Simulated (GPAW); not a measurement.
# Energy-loss spectra of CuI (Marshite) at finite momentum

What would EELS show for CuI (Marshite) at finite q? The cell comes from an older database entry, whose edges can differ from later determinations, mostly by under a per cent.

Main program and level: GPAW 26.7.0; DFT, LDA, plane-wave PAW (GPAW data sets), scalar-relativistic, linear-response TDDFT with the ALDA kernel, finite momentum transfer.

The database entry behind the starting cell differs from later determinations by our own check (about 0.15 % long (mineral sample)), so it need not match the best structure at ambient conditions.

**1. Starting point**

The structure is cubic, space group F-43m (No. 216). The conventional cell has a = 6.063 Å, b = 6.063 Å, c = 6.063 Å, α = 90.00°, β = 90.00°, γ = 90.00°. I has 4 Cu at 2.63 Å nearest. Cu has 4 I at 2.63 Å nearest. Farther neighbours and most contacts between anions are not listed.

As a file:

```cif
data_structure
_symmetry_space_group_name_H-M 'F-43m'
_symmetry_Int_Tables_number 216
_cell_length_a 6.0630
_cell_length_b 6.0630
_cell_length_c 6.0630
_cell_angle_alpha 90.000
_cell_angle_beta 90.000
_cell_angle_gamma 90.000
_cell_volume 222.88
loop_
_atom_site_label
_atom_site_type_symbol
_atom_site_symmetry_multiplicity
_atom_site_Wyckoff_symbol
_atom_site_fract_x
_atom_site_fract_y
_atom_site_fract_z
_atom_site_occupancy
I1 I 4 a 0.00000 0.00000 0.00000 1
Cu1 Cu 4 c 0.25000 0.25000 0.25000 1
```

**2. Ground state**

The self-consistent density comes first; it also tells whether there is a gap, which decides the occupations and the need for a Drude term.

This step: DFT, LDA, plane-wave PAW (GPAW data sets), scalar-relativistic, ground state (GPAW 26.7.0).

The input, gs.py:

```python
from ase import Atoms
from ase.dft.bandgap import bandgap
from gpaw import GPAW, PW, FermiDirac

atoms = Atoms(['I', 'Cu'],
              cell=[[0.00000000, 3.03150000, 3.03150000],
                    [3.03150000, 0.00000000, 3.03150000],
                    [3.03150000, 3.03150000, 0.00000000]],
              scaled_positions=[[0.00000000, 0.00000000, 0.00000000],
                                [0.75000000, 0.75000000, 0.75000000]],
              pbc=[True, True, True])
atoms.calc = GPAW(mode=PW(450), xc='LDA', kpts={'size': (6, 6, 6), 'gamma': True},
                  occupations=FermiDirac(0.05), maxiter=150, txt='gs.txt')
print('energy (eV)', atoms.get_potential_energy())
print('Fermi level (eV)', atoms.calc.get_fermi_level())
print('valence electrons', atoms.calc.get_number_of_electrons())
print('gap (eV)', bandgap(atoms.calc, output=None)[0])
print('direct gap (eV)', bandgap(atoms.calc, direct=True, output=None)[0])
atoms.calc.write('gs.gpw')
```

Run with:

```sh
OMP_NUM_THREADS=1 python gs.py
```

Numbers of over 12 decimals in the logs are rounded to 6 here.

Log:

```text
__  _  _
 | _ |_)|_||  |
 |__||  | ||/\| - 26.7.0

Versions:
  Python: 3.12.14
  ASE:    3.29.0
  Numpy:  2.5.5
  Scipy:  1.18.1
  Libxc:  7.0.0

Input parameters:
  mode=PW(ecut=450.000000),
  kpts=MonkhorstPack(size=(6, 6, 6), gamma=True),
  maxiter=150,
  occupations=Occupations(name='fermi-dirac', width=0.05, fixmagmom=False),
  xc=XC(name='LDA')

Diagonalizing LCAO Hamiltonian
Converting LCAO to pw mode

[...]
|          1 |         0.452 |     2.000 |
|          2 |         0.452 |     2.000 |
[...]
|         11 |         8.973 |     0.000 |
|         12 |         8.973 |     0.000 |

Gap: 0.954 eV
Transition (v -> c):
  (s=0, k=0, n=8, [0.00, 0.00, 0.00]) -> (s=0, k=0, n=9, [0.00, 0.00, 0.00])
No difference between direct/indirect transitions

--- standard output ---
energy (eV) -6.772137
Fermi level (eV) 4.597252
valence electrons 18.0
gap (eV) 0.954433
direct gap (eV) 0.954433
[key lines of the parts left out:]
Converged in 9 steps
Free energy:      -6.772138
dipole moment: (-27.689732, -27.689732, -27.689732)  # |e|*Ang
```

Elapsed: 4.8 s, on 1 thread of Arm Neoverse V2, shared host; peak memory 0.13 GiB.

Numbers from this step:

| Quantity | Value |
| --- | --- |
| energy | -6.772 eV |
| Fermi energy | 4.597 eV |
| gap on the k-mesh | 0.9544 eV |
| direct gap on the mesh | 0.9544 eV |
| electrons | 18 |

There is a gap, 0.95 eV on this mesh (points off the mesh can give less).

**3. Bands for the response**

The response needs many more empty bands than the density does.

This step: DFT, LDA, plane-wave PAW (GPAW data sets), scalar-relativistic, bands at fixed density (GPAW 26.7.0).

The input, nscf.py:

```python
from ase.dft.bandgap import bandgap
from gpaw import GPAW, FermiDirac

calc = GPAW('gs.gpw').fixed_density(kpts={'size': (16, 16, 16), 'gamma': True}, nbands=43, convergence={'bands': 37},
                                    occupations=FermiDirac(0.001), txt='nscf.txt')
print('gap (eV)', bandgap(calc, output=None)[0])
print('direct gap (eV)', bandgap(calc, direct=True, output=None)[0])
print('top band over the Fermi level (eV)', min(calc.get_eigenvalues(kpt=k)[36] for k in range(len(calc.get_ibz_k_points()))) - calc.get_fermi_level())
calc.write('full.gpw', mode='all')
```

Run with:

```sh
OMP_NUM_THREADS=1 python nscf.py
```

Log:

```text
Diagonalizing LCAO Hamiltonian
Converting LCAO to pw mode
convergence criteria:
- Maximum integral of absolute [eigenst]ate change: 4e-08 eV^2 / valence electron
maximum number of iterations: 150

SCF iterations
|iter     |      energy | eigst |  dens |
|iter:   1||             | +3.55 |       |
|iter:   2||             | +2.15 |       |
|iter:   3||             | +1.30 |       |
[...]
|iter:  17||             | -6.75 |       |
|iter:  18||             | -7.18 |       |
|iter:  19||             | -7.57c|       |
SCF steps: 19
  __  _  _
 | _ |_)|_||  |
 |__||  | ||/\| - 26.7.0

Versions:
  Python: 3.12.14
  ASE:    3.29.0
  Numpy:  2.5.5
  Scipy:  1.18.1
  Libxc:  7.0.0

Input parameters:
  mode=PW(ecut=450.000000),
  convergence={'bands': 37},
  gpts=array([21, 21, 21]),
  kpts=MonkhorstPack(size=(16, 16, 16), gamma=True),
  maxiter=150,
  nbands=43,
  occupations=Occupations(name='fermi-dirac', width=0.001, fixmagmom=False),
  parallel={},
  xc=XC(name='LDA')

--- standard output ---
gap (eV) 0.954433
direct gap (eV) 0.954433
top band over the Fermi level (eV) 29.642743
```

The job ended after 3.4 min (1 thread; peak memory 0.3 GiB).

**4. Loss with ALDA**

The adiabatic LDA kernel adds short-range exchange and correlation to the response; in crystals it binds no excitons.

This step: DFT, LDA, plane-wave PAW (GPAW data sets), scalar-relativistic, linear-response TDDFT with the ALDA kernel, finite momentum transfer (GPAW 26.7.0).

The input, eels.py:

```python
import numpy as np
from gpaw.response.df import DielectricFunction

df = DielectricFunction('full.gpw', frequencies={'type': 'nonlinear', 'domega0': 0.03, 'omega2': 8},
                        ecut=50,
                        eta=0.1,
                        nbands=37,
                        txt='df.txt')
for i, q_c in enumerate([[0.0000000000, 0.2500000000, 0.0000000000], [0.0000000000, 0.5000000000, 0.0000000000]]):
    df.get_eels_spectrum(xc='ALDA', q_c=np.array(q_c), filename=f'eels_{i}.csv')
```

Run with:

```sh
OMP_NUM_THREADS=1 python eels.py
```

Log:

```text
Using integrator: PointIntegrator
NonLinearFrequencyDescriptor(from 0.000 to 49.084 eV, 463 points)
Nonperiodic BCs:  [False False False]
Using integrator: PointIntegrator
NonLinearFrequencyDescriptor(from 0.000 to 49.084 eV, 463 points)
Nonperiodic BCs:  [False False False]

Calculating chi0 body with:
    Ground state adapter containing:
    Number of spins: 1
    Number of kpoints: 4096
    Number of irreducible kpoints: 145
    Number of completely occupied states: 9
    Number of partially occupied states: 9

    Linear response parametrization:
    q_c: [0.0, 0.25, 0.0]
    Number of frequency points: 463
    Planewave cutoff: 50.0
    Number of bands: 37
    Number of planewaves: 46
    Broadening (eta): 0.1

Integrating chi0 body.

Symmetries of q_c:
    Direct symmetries (Uq -> q): 6
    Indirect symmetries (TUq -> q): 0
In total 6 allowed symmetries.

816 groups of equivalent kpoints. 80.078125% reduction.

Integral kind: spectral function
```

The job ended after 62 s (1 thread; peak memory 0.57 GiB).

Read-outs, printed or worked out from the files:

```
centre of weight of the strongest loss peak in the window : 18.18 eV
```

The momentum lies along (0.58, -0.58, 0.58); shown as far as the bands summed reach, 29 eV; sum at mesh points, not converged in k. The loss function −Im 1/ε(q,E) by energy loss; read off at these points:

| energy loss (eV) | q = 0.45 Å⁻¹ | q = 0.90 Å⁻¹ |
| --- | --- | --- |
| 0.0 | 0 | 0 |
| 1.0 | 0.00122 | 8.0e-4 |
| 2.0 | 0.00452 | 0.00253 |
| 3.0 | 0.0267 | 0.00849 |
| 4.0 | 0.0729 | 0.0376 |
| 5.0 | 0.107 | 0.0820 |
| 6.0 | 0.0923 | 0.0832 |
| 7.0 | 0.145 | 0.126 |
| 8.0 | 0.272 | 0.200 |
| 9.0 | 0.356 | 0.263 |
| 10.0 | 0.325 | 0.292 |
| 11.0 | 0.488 | 0.363 |
| 12.0 | 0.671 | 0.470 |
| 13.0 | 0.863 | 0.533 |
| 14.0 | 1.06 | 0.681 |
| 15.0 | 1.17 | 0.694 |
| 15.5 | 1.29 | 0.725 |
| 16.0 | 1.12 | 0.593 |
| 17.0 | 1.24 | 0.854 |
| 18.0 | 1.50 | 1.07 |
| 18.6 | 1.52 | 1.12 |
| 19.0 | 1.49 | 1.14 |
| 20.0 | 1.26 | 1.16 |
| 20.8 | 1.12 | 1.19 |
| 21.0 | 1.11 | 1.16 |
| 22.0 | 1.06 | 1.18 |
| 23.0 | 0.931 | 1.11 |
| 24.0 | 0.805 | 0.963 |
| 25.0 | 0.715 | 0.894 |
| 26.0 | 0.696 | 0.842 |
| 27.0 | 0.595 | 0.754 |
| 28.0 | 0.496 | 0.599 |
| 29.0 | 0.477 | 0.551 |

The most distinct maxima of the loss function −Im 1/ε(q,E) (q = 0.45 Å⁻¹) lie at 15.5 and 18.6 eV, the highest at 18.6 eV.

**5. Loss at finite momentum**

The inverse dielectric function at finite momentum is what electrons and inelastic X-rays measure.

This step: DFT, LDA, plane-wave PAW (GPAW data sets), scalar-relativistic, RPA, finite momentum transfer (GPAW 26.7.0).

The input, eels.py:

```python
import numpy as np
from gpaw.response.df import DielectricFunction

df = DielectricFunction('full.gpw', frequencies={'type': 'nonlinear', 'domega0': 0.03, 'omega2': 8},
                        ecut=50,
                        eta=0.1,
                        nbands=37,
                        txt='df.txt')
for i, q_c in enumerate([[0.0000000000, 0.0625000000, 0.0000000000], [0.0000000000, 0.1875000000, 0.0000000000], [0.0000000000, 0.3125000000, 0.0000000000], [0.0000000000, 0.5000000000, 0.0000000000], [0.0000000000, 0.7500000000, 0.0000000000], [0.0000000000, 1.0000000000, 0.0000000000]]):
    df.get_eels_spectrum(xc='RPA', q_c=np.array(q_c), filename=f'eels_{i}.csv')
```

Run with:

```sh
OMP_NUM_THREADS=1 python eels.py
```

Log:

```text
Using integrator: PointIntegrator
NonLinearFrequencyDescriptor(from 0.000 to 49.084 eV, 463 points)
Nonperiodic BCs:  [False False False]
Using integrator: PointIntegrator
NonLinearFrequencyDescriptor(from 0.000 to 49.084 eV, 463 points)
Nonperiodic BCs:  [False False False]

Calculating chi0 body with:
    Ground state adapter containing:
    Number of spins: 1
    Number of kpoints: 4096
    Number of irreducible kpoints: 145
    Number of completely occupied states: 9
    Number of partially occupied states: 9

    Linear response parametrization:
    q_c: [0.0, 0.0625, 0.0]
    Number of frequency points: 463
    Planewave cutoff: 50.0
    Number of bands: 37
    Number of planewaves: 55
    Broadening (eta): 0.1

Integrating chi0 body.

Symmetries of q_c:
    Direct symmetries (Uq -> q): 6
    Indirect symmetries (TUq -> q): 0
In total 6 allowed symmetries.

816 groups of equivalent kpoints. 80.078125% reduction.

Integral kind: spectral function
```

The job ended after 3 min (1 thread; peak memory 0.3 GiB).

The loss function −Im 1/ε(q,E) has structure finer than the step of the table below, so its rows give means over 2 eV, whole bins alone (the curve runs from 0 to 29.5 eV). Peaks (eV: height): q = 0.11 Å⁻¹ 16.1: 1.49, 18.6: 1.62; q = 0.34 Å⁻¹ 18.7: 1.50; q = 0.56 Å⁻¹ 15.5: 1.12, 19.1: 1.39; q = 0.90 Å⁻¹ 13.6: 0.696, 22.0: 1.09; q = 1.35 Å⁻¹ 26.9: 0.889.

The momentum lies along (0.58, -0.58, 0.58); shown as far as the bands summed reach, 29 eV; sum at mesh points, not converged in k. Loss function −Im 1/ε(q,E) against energy loss; means over each step:

| energy loss (eV) | q = 0.11 Å⁻¹ | q = 0.34 Å⁻¹ | q = 0.56 Å⁻¹ | q = 0.90 Å⁻¹ | q = 1.35 Å⁻¹ |
| --- | --- | --- | --- | --- | --- |
| 2 | 0.0296 | 0.0150 | 0.00505 | 0.00313 | 0.00429 |
| 4 | 0.0939 | 0.0815 | 0.0577 | 0.0367 | 0.0398 |
| 6 | 0.125 | 0.115 | 0.0996 | 0.0809 | 0.0708 |
| 8 | 0.263 | 0.247 | 0.216 | 0.166 | 0.139 |
| 10 | 0.363 | 0.355 | 0.327 | 0.264 | 0.205 |
| 12 | 0.773 | 0.690 | 0.575 | 0.409 | 0.240 |
| 14 | 1.19 | 1.12 | 0.962 | 0.637 | 0.321 |
| 16 | 1.40 | 1.25 | 1.01 | 0.636 | 0.311 |
| 18 | 1.40 | 1.37 | 1.28 | 0.968 | 0.491 |
| 20 | 1.17 | 1.20 | 1.23 | 1.06 | 0.625 |
| 22 | 0.924 | 0.970 | 1.02 | 1.05 | 0.736 |
| 24 | 0.746 | 0.768 | 0.810 | 0.926 | 0.795 |
| 26 | 0.637 | 0.647 | 0.694 | 0.816 | 0.839 |
| 28 | 0.510 | 0.512 | 0.541 | 0.642 | 0.803 |

**6. Summary of results**

| Property | Result |
| --- | --- |
| centre of weight of the strongest loss peak in the window (loss with ALDA, q = 0.45 per Å) | 18.2 eV |

What this shows: At q = 0.45 Å⁻¹ the loss function has distinct maxima near 14.7 eV, 15.5 eV, 16.3 eV and 18.6 eV. Heights and fine structure depend on the k-mesh and the broadening typed. Spin-orbit coupling is left out although heavy atoms are present. The window ends at 29 eV, and stronger loss can lie above it. Excitons are missing, and the LDA gap sets the onset of loss too low as a rule. Besides steps told in other documents, this task had 2 runs with a known fault of program or setting; those not told in a step above aren't shown.

[Machine, clock and banner lines and Python warnings are left out of the logs.]

[Logs are printed without paths, hosts, clocks, repeated set-up lines and the standing remarks that a program may print on its own settings, such as how far it seeks lower states.]

[Hosts, paths, dates, database ids (printed as entryN), source tags and the programs' standing remarks are cut or masked in the printed files.]
